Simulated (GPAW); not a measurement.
# Electronic dielectric constant and refractive index of zinc-blende BeTe, scaled from MgTe by Moss's rule and Penn's model

BeTe is grown as zinc-blende layers in II–VI heterostructures, where its refractive index sets the thickness of mirror layers and the confinement of light in waveguides. Before a full calculation or a measurement is at hand, it is tempting to scale the index from a related crystal. We ask how well this works from the zinc-blende form of MgTe, which shares the structure and the anion, when the scaling rests on the direct gap or on the bond length.

## Two scaling laws

**Moss's rule.** The levels of a hydrogen-like centre in a medium of dielectric constant ε scale as 1/ε². If the gap is assumed to follow the same scale, ε²E_g is a constant. In the transparent range of a nonmagnetic crystal, well above the lattice vibrations in frequency, ε = n², so

K = ε²E_g = n⁴E_g.

This is a scaling argument. Nothing in it fixes K, which must come from a reference crystal.

**Penn's model.** Let every valence electron respond as an oscillator of one energy E_P, the average gap. The static response of the electrons is then

ε − 1 = (ħω_p/E_P)².

With z valence electrons per atom and a volume V per atom, the plasma energy follows from

(ħω_p)² = 8π (z/V)(e²/4πε₀)(ħ²/2m₀).

Penn's correction factor, which is close to one, is set to one here and so is absorbed in E_P. The average gap of the new crystal is still unknown, and we try two closures for it.

The first takes the average gap to exceed the direct gap by a fixed amount:

E_P = E_g + B.

The second takes E_P ∝ d⁻², where d is the bond length. Free-electron energies and Harrison's hopping energies both scale this way. Since d ∝ V^(1/3), E_P² goes as V^(−4/3), while (ħω_p)² goes as V⁻¹ at equal z. Hence

ε − 1 ∝ V^(1/3).

In this closure a more compact crystal has the smaller ε, because the gap widens faster than the electron density can compensate.

## Data

Index 1 denotes MgTe and index 2 BeTe. Starting structures of one or more of the runs came from the Materials Project. The gaps are computed LDA values.

| quantity | symbol | value | unit | origin |
| --- | --- | --- | --- | --- |
| electronic dielectric constant of MgTe (RPA with local fields, mean) | ε_1 | 5.175 | – | computed [1] |
| least direct gap of MgTe on the mesh | E_1 | 2.195 | eV | computed [2] |
| volume per atom of MgTe | V_1 | 33.76 | Å³ | from the cell |
| least direct gap of this crystal on the mesh | E_2 | 3.619 | eV | computed [2] |
| volume per atom of this crystal | V_2 | 22.26 | Å³ | from the cell |
| origin of the cells: reference; this crystal | cells | relaxed in a database (semilocal DFT); relaxed in a database (semilocal DFT) | – | structures |
| valence electrons per atom, both crystals | z | 4 | – | counted from the periodic table |

[1] Computed: GPAW 26.7.0, DFT, LDA, plane-wave PAW (GPAW data sets), scalar-relativistic, linear-response TDDFT, optical limit.

[2] Computed: GPAW 26.7.0, DFT, LDA, plane-wave PAW (GPAW data sets), scalar-relativistic, bands on a dense mesh at fixed density.

Constants: ħ^2/2m_0 = 3.81 eV Å²; e^2/4πε_0 = 14.4 eV Å.

## The numbers

**Moss.** The reference fixes the constant:

K = ε₁²E₁ = 5.175² × 2.195 eV = 58.78 eV.

For BeTe this gives

ε_M = √(K/E₂) = √(58.78 eV / 3.619 eV) = 4.030.

**Penn, constant excess.** The plasma energy of MgTe is

ħω_p,1 = √(8π × 4/33.76 Å³ × 14.4 eV Å × 3.81 eV Å²) = 12.78 eV.

The volume cancels the three powers of Å, and the root of eV² is left. The average gap and its excess over the direct gap are

E_P,1 = ħω_p,1/√(ε₁ − 1) = 12.78 eV/√(5.175 − 1) = 6.255 eV,

B = E_P,1 − E₁ = 6.255 eV − 2.195 eV = 4.060 eV.

The smaller cell of BeTe raises the plasma energy:

ħω_p,2 = √(8π × 4/22.26 Å³ × 14.4 eV Å × 3.81 eV Å²) = 15.74 eV.

The prediction and its refractive index are

ε_P = 1 + [15.74/(3.619 + 4.060)]² = 5.201,

n = √5.201 = 2.281.

**Penn, bond-length scaling.** Only the volumes and ε₁ enter:

ε_d = 1 + (5.175 − 1) × (22.26/33.76)^(1/3) = 1 + 4.175 × 0.8704 = 4.634.

## Comparison with the full calculation

The reference is a computed value for BeTe: linear response on LDA bands in the random-phase approximation, with local fields. The value for MgTe comes from the same level of theory.

| quantity | by hand | reference | unit | hand value less reference |
| --- | --- | --- | --- | --- |
| Moss's rule, against the calculation on this crystal (RPA with local fields) | 4.030 | 6.832 (a) | – | −2.80 (−41 %) |
| Penn, constant excess, against the calculation on this crystal (RPA with local fields) | 5.201 | 6.832 (a) | – | −1.63 (−24 %) |
| Penn, bond-length scaling, against the calculation on this crystal (RPA with local fields) | 4.634 | 6.832 (a) | – | −2.20 (−32 %) |

(a) Full calculation, as in [1].

All three estimates are too low, by 24 % at best. The full calculation puts ε of BeTe about 1.7 above that of MgTe. The constant-excess closure finds a rise of only 0.026, and the other two find a fall. Copying the value of MgTe unchanged would have done almost as well as the best estimate and better than the other two.

Penn's relation shows where the first closure fails. Inverted with the reference ε and ħω_p,2, it asks for an average gap of roughly 6.5 eV in BeTe, only some 0.3 eV above that of MgTe. The direct gap, however, rises by 1.424 eV. The excess B is therefore not constant between these crystals: the least direct gap belongs to one point of the zone, while ε averages over all of it.

Moss's rule suffers more from the same fault, since it has no constant part to dilute the change of gap and no term for the higher electron density. It would need a gap of about 1.3 eV to return the reference. A mesh can miss the true least direct gap and give too large a value, but not by that much: no direct gap can be smaller than the indirect gap of BeTe, which is about 1.9 eV in the LDA bands. Inserting the indirect gap would raise the estimate. That would be no better founded, because the indirect transitions contribute almost nothing to ε.

For the bond-length closure the likely cause is ionicity. BeTe is much less ionic than MgTe, and ionicity widens the average gap at fixed d. The scaled gap is too wide, and would have to be lowered by about a fifth. In a two-level picture of the bond, with coupling E_h/2 and site energies ±C/2, the splitting obeys E_P² = E_h² + C². If about half of E_P² in MgTe is ionic, removing that part altogether would lower the scaled gap by about 30 %. A large but incomplete loss of ionicity is thus enough to explain the miss. This is an argument from sizes, not a separate calculation of C.

## Use in a mirror design

A quarter-wave layer for the vacuum wavelength λ has the thickness

t = λ/(4n).

The reference corresponds to n of about 2.6, so the best estimate, 2.281, is low by about 13 % and would make the layer about 15 % too thick. The mirror band would move to longer wavelengths by a similar fraction if all layers shared the error. A mirror normally needs its optical thicknesses to within a percent or so, and the estimate cannot serve there. It can even mislead in the choice of materials: beside a partner of index 2.4, BeTe would be taken for the low-index layer when the full calculation makes it the high-index one.

The scaled value can serve where an error of 15 % in n is harmless, as in a first guess for a fit to reflectance data. Putting a measured gap into these formulas does not improve it, since K and B were fixed on LDA gaps. For the final design, the index should be measured on a BeTe film at the working wavelength, which also includes the dispersion that ε in the static electronic limit leaves out.

Measured cost of this study's runs, whether or not they are used above (GPAW, LDA, 2 atoms, cutoff 450 eV), on shared hosts:

| run | formula | k-mesh | local-field cutoff | hardware | wall time |
| --- | --- | --- | --- | --- | --- |
| SCF | BeTe | 7×7×7 | – | 1 thread of Arm Neoverse V1 | 3.2 s |
| states at fixed density | BeTe | 16×16×16 | – | 1 thread of Arm Neoverse V1 | 81 s |
| dielectric function | BeTe | 16×16×16 | 60 eV | 1 thread of Arm Neoverse V1 | 10 s |
| SCF | MgTe | 6×6×6 | – | 1 thread of Arm Neoverse V2 | 4.6 s |
| states at fixed density | MgTe | 16×16×16 | – | 1 thread of Arm Neoverse V2 | 3.6 min |
| dielectric function | MgTe | 16×16×16 | 50 eV | 1 thread of Arm Neoverse V2 | 22 s |

Each time is that of one step. Some steps read the files of earlier runs, which need not all be listed here.
